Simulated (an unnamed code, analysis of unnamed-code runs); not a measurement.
**V_S (site 1) in Li9S3N (Pm-3m), charge +1**

Wanted: the geometry of V_S (site 1) at charge +1 in Li9S3N (Pm-3m), and the states that it brings. We take a cell of 78 host atoms with 1 S taken out.

Main program and level: unnamed code; plane-wave PAW DFT, LDA; relaxation and single points of a defect supercell at fixed charge in a uniform background.

## 1. Starting point

The cell holds 77 atoms: 54 Li, 17 S and 6 N. Cell: a = 12.001 Å, b = 7.590 Å, c = 10.734 Å, α = 90.0°, β = 90.0°, γ = 108.4°. It derives from Li9S3N (space group Pm-3m). Nearest the centre at fractional (0.500, 0.500, 0.250): Li3 at 2.44 Å, Li15 at 2.44 Å, Li8 at 2.44 Å, Li5 at 2.44 Å, Li11 at 2.44 Å, Li26 at 2.44 Å, Li23 at 2.44 Å, Li17 at 2.44 Å. The cell carries charge +1.

As a file:

```xyz
77
Lattice="10.7343 5.3671 0.0000 -5.3671 5.3671 0.0000 0.0000 0.0000 10.7343" Properties=species:S:1:pos:R:3 pbc="T T T"
Li   -1.1651    1.1651    4.2020
Li   -1.1651    6.5323    4.2020
Li    4.2020    6.5323    4.2020
Li    1.1651    1.1651    1.1651
Li    1.1651    6.5323    1.1651
Li    6.5323    6.5323    1.1651
Li   -1.1651    4.2020    4.2020
Li    4.2020    4.2020    4.2020
Li    4.2020    9.5692    4.2020
Li   -4.2020    4.2020    1.1651
Li    1.1651    4.2020    1.1651
Li    6.5323    4.2020    1.1651
Li   -1.1651    1.1651    1.1651
Li   -1.1651    6.5323    1.1651
Li    4.2020    6.5323    1.1651
Li   -1.1651    4.2020    1.1651
Li    4.2020    4.2020    1.1651
Li    4.2020    9.5692    1.1651
Li   -2.6836    2.6836    2.6836
Li    2.6836    2.6836    2.6836
Li    2.6836    8.0507    2.6836
Li   -4.2020    4.2020    4.2020
Li    1.1651    4.2020    4.2020
Li    6.5323    4.2020    4.2020
Li    1.1651    1.1651    4.2020
Li    1.1651    6.5323    4.2020
Li    6.5323    6.5323    4.2020
S    -2.6836    2.6836    0.0000
S     2.6836    2.6836    0.0000
S     2.6836    8.0507    0.0000
S     0.0000    2.6836    2.6836
S     5.3671    2.6836    2.6836
S     5.3671    8.0507    2.6836
S    -2.6836    5.3671    2.6836
S     8.0507    5.3671    2.6836
N     0.0000    0.0000    0.0000
N     0.0000    5.3671    0.0000
N     5.3671    5.3671    0.0000
Li   -1.1651    1.1651    9.5692
Li   -1.1651    6.5323    9.5692
Li    4.2020    6.5323    9.5692
Li    1.1651    1.1651    6.5323
Li    1.1651    6.5323    6.5323
Li    6.5323    6.5323    6.5323
Li   -1.1651    4.2020    9.5692
Li    4.2020    4.2020    9.5692
Li    4.2020    9.5692    9.5692
Li   -4.2020    4.2020    6.5323
Li    1.1651    4.2020    6.5323
Li    6.5323    4.2020    6.5323
Li   -1.1651    1.1651    6.5323
Li   -1.1651    6.5323    6.5323
Li    4.2020    6.5323    6.5323
Li   -1.1651    4.2020    6.5323
Li    4.2020    4.2020    6.5323
Li    4.2020    9.5692    6.5323
Li   -2.6836    2.6836    8.0507
Li    2.6836    2.6836    8.0507
Li    2.6836    8.0507    8.0507
Li   -4.2020    4.2020    9.5692
Li    1.1651    4.2020    9.5692
Li    6.5323    4.2020    9.5692
Li    1.1651    1.1651    9.5692
Li    1.1651    6.5323    9.5692
Li    6.5323    6.5323    9.5692
S    -2.6836    2.6836    5.3671
S     2.6836    2.6836    5.3671
S     2.6836    8.0507    5.3671
S     0.0000    2.6836    8.0507
S     5.3671    2.6836    8.0507
S     5.3671    8.0507    8.0507
S    -2.6836    5.3671    8.0507
S     2.6836    5.3671    8.0507
S     8.0507    5.3671    8.0507
N     0.0000    0.0000    5.3671
N     0.0000    5.3671    5.3671
N     5.3671    5.3671    5.3671
```

The host's dielectric constants go in as inputs: 4.54 for the electrons alone, 11.18 with the ions, from a response run on this crystal (DFPT, PBEsol) at that run's own cell.

The cell's shortest repeat is 7.6 Å.

Spin is on, and the cell's moment is fixed at 1 μB.

## 2. Relaxation, LDA

Random displacements of about 0.08 Å break the site symmetry at the start, so that the relaxation can reach a distorted minimum if there is one. Forces are taken at the zone centre alone. The cell holds 1 electron fewer than the neutral one, with a uniform background that keeps it neutral on the whole. The electron count is odd, so at least one spin is unpaired; this run locks the moment at 1 μB.

The input, qp1_M1.relax_smeared/input.yaml:

```yaml
crystal:
  lattice:
    - [10.73428144, 5.36714072, 0.0]
    - [-5.36714072, 5.36714072, 0.0]
    - [0.0, 0.0, 5.36714072]
  atoms:
    - { symbol: Li, position: [0.0, 0.21708368, 0.78291632] }
    - { symbol: Li, position: [0.33333333, 0.88375035, 0.78291632] }
    - { symbol: Li, position: [0.66666667, 0.55041701, 0.78291632] }
    - { symbol: Li, position: [0.14472245, 0.07236123, 0.21708368] }
    - { symbol: Li, position: [0.47805579, 0.73902789, 0.21708368] }
    - { symbol: Li, position: [0.81138912, 0.40569456, 0.21708368] }
    - { symbol: Li, position: [0.18861088, 0.59430544, 0.78291632] }
    - { symbol: Li, position: [0.52194421, 0.26097211, 0.78291632] }
    - { symbol: Li, position: [0.85527755, 0.92763877, 0.78291632] }
    - { symbol: Li, position: [0.0, 0.78291632, 0.21708368] }
    - { symbol: Li, position: [0.33333333, 0.44958299, 0.21708368] }
    - { symbol: Li, position: [0.66666667, 0.11624965, 0.21708368] }
    - { symbol: Li, position: [0.0, 0.21708368, 0.21708368] }
    - { symbol: Li, position: [0.33333333, 0.88375035, 0.21708368] }
    - { symbol: Li, position: [0.66666667, 0.55041701, 0.21708368] }
    - { symbol: Li, position: [0.18861088, 0.59430544, 0.21708368] }
    - { symbol: Li, position: [0.52194421, 0.26097211, 0.21708368] }
    - { symbol: Li, position: [0.85527755, 0.92763877, 0.21708368] }
    - { symbol: Li, position: [0.0, 0.5, 0.5] }
    - { symbol: Li, position: [0.33333333, 0.16666667, 0.5] }
    - { symbol: Li, position: [0.66666667, 0.83333333, 0.5] }
    - { symbol: Li, position: [0.0, 0.78291632, 0.78291632] }
    - { symbol: Li, position: [0.33333333, 0.44958299, 0.78291632] }
    - { symbol: Li, position: [0.66666667, 0.11624965, 0.78291632] }
    - { symbol: Li, position: [0.14472245, 0.07236123, 0.78291632] }
    - { symbol: Li, position: [0.47805579, 0.73902789, 0.78291632] }
    - { symbol: Li, position: [0.81138912, 0.40569456, 0.78291632] }
    - { symbol: S, position: [0.0, 0.5, 0.0] }
    - { symbol: S, position: [0.33333333, 0.16666667, 0.0] }
    - { symbol: S, position: [0.66666667, 0.83333333, 0.0] }
    - { symbol: S, position: [0.16666667, 0.33333333, 0.5] }
    - { symbol: S, position: [0.5, 0.0, 0.5] }
    - { symbol: S, position: [0.83333333, 0.66666667, 0.5] }
    - { symbol: S, position: [0.16666667, 0.83333333, 0.5] }
    - { symbol: S, position: [0.5, 0.5, 0.5] }
    - { symbol: S, position: [0.83333333, 0.16666667, 0.5] }
    - { symbol: "N", position: [0.0, 0.0, 0.0] }
    - { symbol: "N", position: [0.33333333, 0.66666667, 0.0] }
    - { symbol: "N", position: [0.66666667, 0.33333333, 0.0] }
  supercell: [1, 1, 2]
  defects: [{ vacancy: 34 }]
total_charge: 1
basis:
  ecutwfc: 420
  xc_grid: 2
hamiltonian:
  xc: lda
kpoints:
  mp_grid: { grid: [1, 1, 1] }
magnetization:
  spin_polarized: true
  initial_magnetization: 1
  spin_locking: { lock_magnetization: hard }
scf:
  occupations: { method: fermi_dirac, width: 0.01 }
  max_iter: 80
output:
  forces: true
  charged_corrections: { epsilon: 4.54, static_epsilon: 11.18 }
relax:
  f_tol: 0.01
  max_steps: 80
  random_displacement: { amplitude: 0.08, seed: 7 }
checkpoint:
  write: "../qp1_M1.relax_smeared.run"
  compress: false
  write_wavefunctions: true
  write_every: 100000
```

Launch:

```sh
dft run input.yaml --threads 4 --pin off --max-ram 7536MiB --backend cpu --events-out ev --progress --plain --runs-dir out
```

Numbers of over 12 decimals in the logs are rounded to 6 here.

The program printed:

```text
[... repeated set-up lines and file paths are left out, and long positions are rounded to six places ...]
Engine: dft, x86_64-unknown-linux-gnu
Pseudopotentials: kind: paw
Pseudopotential: Li, paw, valence charge 3, recommended cutoff 420 eV (normal), Li.paw
Pseudopotential: S, paw, valence charge 6, recommended cutoff 420 eV (normal), S.paw
Pseudopotential: N, paw, valence charge 5, recommended cutoff 420 eV (normal), N.paw
Functional definition: SPW92
  exchange = slater_x
  correlation = pw_c
Crystal: 77 atoms, lattice volume = 927.642 Å³
Basis set: ecut = 420 eV, 18037 PW (Γ), exchange–correlation on 162×108×144 points (8 copies of the dense FFT grid, shifted against one another)
Bands: 224, of which v1, the nominal top of the filled ones, is band 147 counted from 1 (146 counted from 0)
Symmetry: 1 space group operations
k-points: 1
Non-local potential: Li, projectors of the file, l = 0: 3, l = 1: 2, l = 2: 1
Non-local potential: S, projectors of the file, l = 0: 2, l = 1: 2, l = 2: 2
Non-local potential: N, projectors of the file, l = 0: 2, l = 1: 2, l = 2: 1
PAW form: soft (Blöchl's): semilocal exchange-correlation on the pseudo side does not see the compensation charge
PAW frozen core: S, regenerated for the run's functional, and the local potential with it (the file was generated under x = pbe(κ = 0.804, μ = 0.219515), c = pbe(β = 0.066725))
PAW frozen core: N, regenerated for the run's functional, and the local potential with it (the file was generated under x = pbe(κ = 0.804, μ = 0.219515), c = pbe(β = 0.066725))
PAW one-centre angular grid: Li, 110 points (default); XC on 64 Gauss nodes
PAW one-centre angular grid: S, 110 points (default); XC on 64 Gauss nodes
PAW one-centre angular grid: N, 110 points (default); XC on 64 Gauss nodes
Initial density: superposition of atomic densities (chi_scale 0.1, normalization cell, long waves kept (reshape's long-wave potential 0.31 eV rms))
Starting moments: Σ|m| = 1 μB on 77 of 77 sites
Initial wavefunctions: pseudopotential atomic-orbital guess
Functional: x = slater, c = lda
SCF iter   1: F=—  HF=-28010.615532 eV  |F-HF|=—  |Δ(HF+E_count)|=         —  Δρ=2.35e-2 (↑2.20e-2 ↓2.35e-2)  dr2=4.25e1  dr2_m=4.05e-2  M=1.000 μB ∫|m|=1.005 μB  β_m=0.30  ethr=3.10e-3  ⟨swp⟩=6.0  Hψ=1906  notcnv=0  defer=122
preconditioner: auto → Resta (q_TF=auto, 2.252 Å⁻¹)  ε∞=3.4  [insulator: Δε(μ)=0.705 eV  Ē_g=10.651 eV  σ=0.010 eV  W_gap=1.00  n_scr=176 (ndim 8)  ℏωp=16.6 eV  f_vac=0.000  D(μ)=0.00/eV (n_scr^D=0)  ε∞_Penn≈3.4]
spin=Collinear: Resta preconditioning applied to the charge; magnetization (m = ρ↑ − ρ↓) channel mixes plain (no charge-response kernel on spin).
SCF iter   2: F=—  HF=-28002.452089 eV  |F-HF|=—  |Δ(HF+E_count)|=    8.16e0  Δρ=1.33e-2 (↑1.20e-2 ↓1.33e-2)  dr2=1.22e1  dr2_m=2.16e-2  M=1.000 μB ∫|m|=1.009 μB  β_m=0.43  ethr=3.10e-3  ⟨swp⟩=2.0  Hψ=712  notcnv=0  defer=144
SCF iter   3: F=—  HF=-27999.257960 eV  |F-HF|=—  |Δ(HF+E_count)|=    3.19e0  Δρ=7.21e-3 (↑6.74e-3 ↓7.21e-3)  dr2=2.59e0  dr2_m=4.40e-3  M=1.000 μB ∫|m|=1.022 μB  β_m=0.63  ethr=3.10e-3  ⟨swp⟩=2.0  Hψ=364  notcnv=0  defer=144
SCF iter   4: F=—  HF=-27998.378880 eV  |F-HF|=—  |Δ(HF+E_count)|=   8.79e-1  Δρ=1.20e-3 (↑1.20e-3 ↓1.19e-3)  dr2=6.65e-2  dr2_m=2.91e-4  M=1.000 μB ∫|m|=1.044 μB  β_m=0.76  ethr=8.84e-4  ⟨swp⟩=2.5  Hψ=680  notcnv=0  defer=143
SCF iter   5: F=—  HF=-27998.384046 eV  |F-HF|=—  |Δ(HF+E_count)|=   5.17e-3  Δρ=1.03e-3 (↑9.28e-4 ↓1.03e-3)  dr2=4.59e-2  dr2_m=9.65e-5  M=1.000 μB ∫|m|=1.047 μB  β_m=0.63  ethr=2.27e-5  ⟨swp⟩=2.0  Hψ=466  notcnv=0  defer=143
SCF iter   6: F=—  HF=-27998.377135 eV  |F-HF|=—  |Δ(HF+E_count)|=   6.91e-3  Δρ=3.17e-4 (↑2.48e-4 ↓3.17e-4)  dr2=4.19e-3  dr2_m=3.87e-5  M=1.000 μB ∫|m|=1.047 μB  β_m=0.68  ethr=1.57e-5  ⟨swp⟩=2.0  Hψ=468  notcnv=0  defer=143
SCF iter   7: F=—  HF=-27998.377049 eV  |F-HF|=—  |Δ(HF+E_count)|=   8.57e-5  Δρ=1.05e-4 (↑9.80e-5 ↓1.05e-4)  dr2=6.00e-4  dr2_m=2.63e-6  M=1.000 μB ∫|m|=1.047 μB  β_m=0.67  ethr=1.43e-6  ⟨swp⟩=2.0  Hψ=667  notcnv=0  defer=143
SCF iter   8: F=—  HF=-27998.376920 eV  |F-HF|=—  |Δ(HF+E_count)|=   1.30e-4  Δρ=5.35e-5 (↑4.71e-5 ↓5.35e-5)  dr2=1.18e-4  dr2_m=4.75e-7  M=1.000 μB ∫|m|=1.047 μB  β_m=0.60  ethr=2.05e-7  ⟨swp⟩=2.0  Hψ=456  notcnv=0  defer=143
SCF iter   9: F=—  HF=-27998.376909 eV  |F-HF|=—  |Δ(HF+E_count)|=   1.08e-5  Δρ=1.47e-5 (↑1.28e-5 ↓1.47e-5)  dr2=1.11e-5  dr2_m=8.27e-8  M=1.000 μB ∫|m|=1.047 μB  β_m=0.65  ethr=4.03e-8  ⟨swp⟩=2.0  Hψ=452  notcnv=0  defer=143
SCF iter  10: F=—  HF=-27998.376909 eV  |F-HF|=—  |Δ(HF+E_count)|=   1.38e-7  Δρ=4.07e-6 (↑4.00e-6 ↓4.07e-6)  dr2=8.44e-7  dr2_m=8.02e-9  M=1.000 μB ∫|m|=1.047 μB  β_m=0.73  ethr=8.53e-10  ⟨swp⟩=3.0  Hψ=928  notcnv=0
SCF iter  11: F=-27998.376908 eV  HF=-27998.376909 eV  |F-HF|=3.24e-7  |Δ(HF+E_count)|=   8.49e-8  Δρ=3.11e-6 (↑2.78e-6 ↓3.11e-6)  dr2=4.07e-7  dr2_m=8.14e-10  M=1.000 μB ∫|m|=1.047 μB  ethr=2.88e-10  ⟨swp⟩=3.0  Hψ=896  notcnv=0
SCF 1 converged in 11 iterations: F = -27998.376908 eV  dr2 = 4.07e-7
  greatest PAW one-centre occupation: 1.000 electrons in one spin orbital (limit 2), on the Li atom at site 15 (counted from 0), in its partial waves of l = 0
relax step   1: F+E_penalty+E_count = -27998.37690838 eV  Δ(F+E_penalty+E_count) = +0.000e0 eV  max|allowed force component| = 1.057e0 eV/Å  Δτ_max = 0.0000 Å  (11 SCF iters, dr2 threshold 2.50e-6 eV, accepted)
[... the SCF cycles and remarks between the steps are left out from here to the last step ...]
relax step   2: F+E_penalty+E_count = -27999.79613277 eV  Δ(F+E_penalty+E_count) = -1.419e0 eV  max|allowed force component| = 4.952e-1 eV/Å  Δτ_max = 0.1950 Å  (6 SCF iters, dr2 threshold 6.98e-5 eV, accepted)
relax step   3: F+E_penalty+E_count = -28000.20272789 eV  Δ(F+E_penalty+E_count) = -4.066e-1 eV  max|allowed force component| = 4.812e-2 eV/Å  Δτ_max = 0.0848 Å  (7 SCF iters, dr2 threshold 1.53e-5 eV, accepted)
relax step   4: F+E_penalty+E_count = -28000.07685759 eV  Δ(F+E_penalty+E_count) = +1.259e-1 eV  max|allowed force component| = 2.374e-1 eV/Å  Δτ_max = 0.0966 Å  (8 SCF iters, dr2 threshold 1.45e-7 eV, rejected (line search))
relax step   5: F+E_penalty+E_count = -28000.20995134 eV  Δ(F+E_penalty+E_count) = -7.223e-3 eV  max|allowed force component| = 2.196e-2 eV/Å  Δτ_max = 0.0231 Å  (8 SCF iters, accepted)
relax step   6: F+E_penalty+E_count = -28000.21110648 eV  Δ(F+E_penalty+E_count) = -1.155e-3 eV  max|allowed force component| = 1.127e-2 eV/Å  Δτ_max = 0.0136 Å  (6 SCF iters, accepted)
relax step   7: F+E_penalty+E_count = -28000.20909414 eV  Δ(F+E_penalty+E_count) = +2.012e-3 eV  max|allowed force component| = 2.676e-2 eV/Å  Δτ_max = 0.0102 Å  (6 SCF iters, rejected (line search))
SCF iter   1: F=—  HF=-28000.211961 eV  |F-HF|=—  |Δ(HF+E_count)|=         —  Δρ=1.92e-4 (↑1.61e-4 ↓1.92e-4)  dr2=1.11e-3  dr2_m=3.44e-6  M=1.000 μB ∫|m|=1.045 μB  β_m=0.30  ethr=3.79e-6  ⟨swp⟩=6.0  Hψ=1142  notcnv=0  defer=143
SCF iter   2: F=—  HF=-28000.211769 eV  |F-HF|=—  |Δ(HF+E_count)|=   1.92e-4  Δρ=1.37e-4 (↑1.15e-4 ↓1.37e-4)  dr2=5.83e-4  dr2_m=1.81e-6  M=1.000 μB ∫|m|=1.045 μB  β_m=0.65  ethr=3.79e-7  ⟨swp⟩=1.0  Hψ=516  notcnv=0  defer=144
SCF iter   3: F=—  HF=-28000.211594 eV  |F-HF|=—  |Δ(HF+E_count)|=   1.75e-4  Δρ=3.76e-5 (↑3.71e-5 ↓3.76e-5)  dr2=6.35e-5  dr2_m=6.73e-9  M=1.000 μB ∫|m|=1.045 μB  β_m=0.55  ethr=1.99e-7  ⟨swp⟩=2.0  Hψ=487  notcnv=0  defer=144
SCF iter   4: F=—  HF=-28000.211536 eV  |F-HF|=—  |Δ(HF+E_count)|=   5.82e-5  Δρ=9.42e-6 (↑9.09e-6 ↓9.42e-6)  dr2=2.90e-6  dr2_m=1.97e-9  M=1.000 μB ∫|m|=1.045 μB  β_m=0.68  ethr=2.17e-8  ⟨swp⟩=2.0  Hψ=453  notcnv=0  defer=144
SCF iter   5: F=—  HF=-28000.211536 eV  |F-HF|=—  |Δ(HF+E_count)|=   2.16e-7  Δρ=2.83e-6 (↑2.59e-6 ↓2.83e-6)  dr2=1.82e-7  dr2_m=3.67e-10  M=1.000 μB ∫|m|=1.045 μB  β_m=0.80  ethr=9.90e-10  ⟨swp⟩=2.0  Hψ=449  notcnv=0  defer=144
SCF iter   6: F=-28000.211536 eV  HF=-28000.211536 eV  |F-HF|=2.24e-8  |Δ(HF+E_count)|=   3.84e-8  Δρ=8.71e-7 (↑8.59e-7 ↓8.71e-7)  dr2=3.06e-8  dr2_m=5.63e-12  M=1.000 μB ∫|m|=1.045 μB  ethr=3.41e-11  ⟨swp⟩=3.0  Hψ=923  notcnv=0
SCF 8 converged in 6 iterations: F = -28000.211536 eV  dr2 = 3.06e-8
relax step   8: F+E_penalty+E_count = -28000.21153579 eV  Δ(F+E_penalty+E_count) = -4.293e-4 eV  max|allowed force component| = 3.326e-3 eV/Å  Δτ_max = 0.0037 Å  (6 SCF iters, accepted)
NSCF: frozen V_eff on 1 k-points
the band table was solved once a step of the walk had ended and its energy, with any forces and stress, was formed, with the checks that follow a solve (1845 applications of the Hamiltonian). They found nothing against the state; [...]
SCF converged after 6 iterations
Stability checked in part: among states of this total moment the steps that led to this state did not find it unstable. No probe was made; neither looks for a lower state of another moment (fixed_total_moment; see scf.lower_state_search)
Magnetization: 1.0000 μB (147.0000 up, 146.0000 down)
Absolute magnetization: 1.0455 μB (∫|ρ↑−ρ↓|, with the PAW one-centre terms)
Spin contamination: 0.0020 ħ² per cell (⟨S²⟩ above its minimum at these occupations)
Per-site moments (μB) at R_I (Å): [(0.000190735, 0.831551), (0.000525152, 0.828843), (0.00732188, 0.813348), [... 74 left out ...]
Free energy (F): -28000.211536 eV
Harris-Foulkes:  -28000.211536 eV  (|F-HF|=2.24e-8)
Internal energy: -28000.211536 eV  (E = F + TS)
E sigma→0 (E₀):  -28000.211536 eV
Fermi energy:    4.747551 (↑ 5.312469, ↓ 4.349082) eV
--- Per-component energies (eV) ---
  E_band       = -4399.465601
  E_kinetic    = 3867.818563
  E_local      = -9736.218288  (includes V_loc(G=0)·N_el)
  E_nonlocal   = -1000.501942
  E_hartree    = 3027.348523
  E_xc         = -2609.646808
  E_vxc        = -2751.519394  (∫ρ·V_xc dr)
  E_paw        = -11379.568392  (= ΣΔE_a)
  E_vpaw       = -833.738410  (= ΣTr[D̂ρ^β])
  E_aug_tail   = 0.001797  (compensation charges beyond the density's cutoff)
  E_ewald      = -10172.529611
  E_core_change = 3.084622  (= ΣΔE_core)
  E_smearing   = -0.000000  (= −TS)
  E_closure    = -0.000000  (closes the sum)
  E_deformation_potential = 14.492804  (in the stress; not in F)
  Σ components = -28000.211536   (vs F -28000.211536, Δ=0.00e0)
--- Forces (eV/Å), atoms counted from 1 ---
  atom   1  Li    -0.00051070    -0.00024700    -0.00032868
  atom   2  Li    -0.00030802    -0.00074825    -0.00057638
  atom   3  Li     0.00050403    -0.00092504     0.00054681
  [... 1 atom left out ...]
  atom   5  Li    -0.00039796    -0.00119950    -0.00070968
  [... 2 atoms left out ...]
  atom   8  Li     0.00046517     0.00133284    -0.00036679
  [... 2 atoms left out ...]
  atom  11  Li    -0.00036744     0.00028909    -0.00068253
  [... 3 atoms left out ...]
  atom  15  Li    -0.00035683     0.00003529     0.00091466
  [... 1 atom left out ...]
  atom  17  Li     0.00001227     0.00036855    -0.00079578
  [... 2 atoms left out ...]
  atom  20  Li     0.00101218     0.00003419     0.00038546
  atom  21  Li     0.00016268     0.00110768     0.00032206
  [... 1 atom left out ...]
  atom  23  Li    -0.00087260     0.00045552    -0.00113338
  [... 2 atoms left out ...]
  atom  26  Li    -0.00001335    -0.00045132     0.00055857
  [... 51 atoms left out ...]
  max |Σ_I F_I| component: 6.56e-6 eV/Å
--- Charged-cell corrections in eV (Makov–Payne, q = +1.000 e, ε = 11.180) ---
  F (periodic)     = -28000.211536  (uncorrected; the corrections below are reported, never added to it)
  E_corr1          = +0.178041  (monopole, q²α_M/2εL)
  F Makov-Payne    = -28000.033494  (F + E_corr1; no measured alignment; for a localised charge, not one spread in a band: unchecked)
  no potential alignment in this run, which stands beside a crystal: run the host's input off dft write-host-input, and read the two finished runs by dft place-levels (neither reads a slab, a wire or a sheet, whose cell leaves a vacuum)
--- Band table (eV) ---
  k-point 0 ↑: bands = ["-41.1291", "-41.0994", "-41.0985", "-41.0835", [... 216 left out ...] "11.9725", "11.9819", "12.0589", "12.1127"]
  k-point 0 ↓: bands = ["-41.1288", "-41.0981", "-41.0973", "-41.0722", [... 216 left out ...] "12.0016", "12.0300", "12.0754", "12.1317"]
--- Relaxed structure (8 steps of the walk, 6 accepted, 0 SCFs on fresh bases) ---
  F+E_penalty+E_count = -28000.21153579 eV   max|allowed force component| = 3.326e-3 eV/Å
  atoms:
    - { symbol: Li, position: [0.002313, 0.219414, 0.394134] }
    - { symbol: Li, position: [0.329601, 0.881468, 0.393304] }
    - { symbol: Li, position: [0.674149, 0.554359, 0.399912] }
    [... 1 atom left out ...]
    - { symbol: Li, position: [0.478407, 0.752859, 0.102247] }
    [... 2 atoms left out ...]
    - { symbol: Li, position: [0.521458, 0.245734, 0.397706] }
    [... 2 atoms left out ...]
    - { symbol: Li, position: [0.325668, 0.444307, 0.100025] }
    [... 3 atoms left out ...]
    - { symbol: Li, position: [0.674313, 0.554532, 0.099783] }
    [... 1 atom left out ...]
    - { symbol: Li, position: [0.521567, 0.246004, 0.102416] }
    [... 2 atoms left out ...]
    - { symbol: Li, position: [0.319305, 0.146110, 0.249938] }
    - { symbol: Li, position: [0.680496, 0.852562, 0.249888] }
    [... 1 atom left out ...]
    - { symbol: Li, position: [0.325575, 0.444107, 0.400128] }
    [... 2 atoms left out ...]
    - { symbol: Li, position: [0.478323, 0.752666, 0.397533] }
    [... 51 atoms left out ...]
```

The job ended after 34 s (4 threads of Intel Xeon Platinum 8488C (Sapphire Rapids), shared host; peak memory 1.5 GiB).

Relaxation path:

| step | energy less that of the first step (eV) | largest force component (eV/Å) |
| --- | --- | --- |
| 1 | 0.0000 | 1.0569 |
| 2 | -1.4192 | 0.4952 |
| 3 | -1.8258 | 0.0481 |
| 4 | -1.7000 | 0.2374 |
| 5 | -1.8330 | 0.0220 |
| 6 | -1.8342 | 0.0113 |
| 7 | -1.8322 | 0.0268 |
| 8 | -1.8346 | 0.0033 |

Relaxation steps 4, 7 were tried and not accepted.

The atoms that moved most (Å, from the sites as typed, ahead of the random displacement, the mean shift of all atoms taken out):

| atom | dx | dy | dz | length |
| --- | --- | --- | --- | --- |
| Li20 | -0.043 | -0.182 | 0.000 | 0.187 |
| Li21 | 0.042 | 0.181 | -0.001 | 0.186 |
| Li15 | 0.057 | 0.067 | -0.094 | 0.129 |
| Li23 | -0.057 | -0.067 | 0.093 | 0.128 |
| Li8 | 0.074 | -0.080 | 0.067 | 0.128 |
| Li5 | -0.073 | 0.080 | -0.067 | 0.128 |
| Li26 | -0.073 | 0.079 | 0.066 | 0.126 |
| Li11 | -0.057 | -0.065 | -0.091 | 0.126 |

The largest force component ends at 0.0033 eV/Å, within the tolerance of 0.01 eV/Å. The energy fell by 1.83 eV, counted from the randomly displaced start.

Neighbours of the ideal centre at the end:

```
atom  distance (Å)
Li26         2.563
 Li5         2.565
 Li3         2.566
Li11         2.567
Li23         2.569
Li15         2.569
Li17         2.571
 Li8         2.573
```

[end of part 1 of 2]

[Logs are printed without paths, hosts, clocks, repeated set-up lines and the standing remarks that a program may print on its own settings, such as how far it seeks lower states.]

[Hosts, paths, dates, database ids (printed as entryN), source tags and the programs' standing remarks are cut or masked in the printed files.]

[A defect's name tells the site on which it was built; relaxed atoms can leave that site.]

[For some hosts the program warned that the k-mesh of the response run may be too coarse for force constants and the static dielectric constant; such warnings are not shown here.]
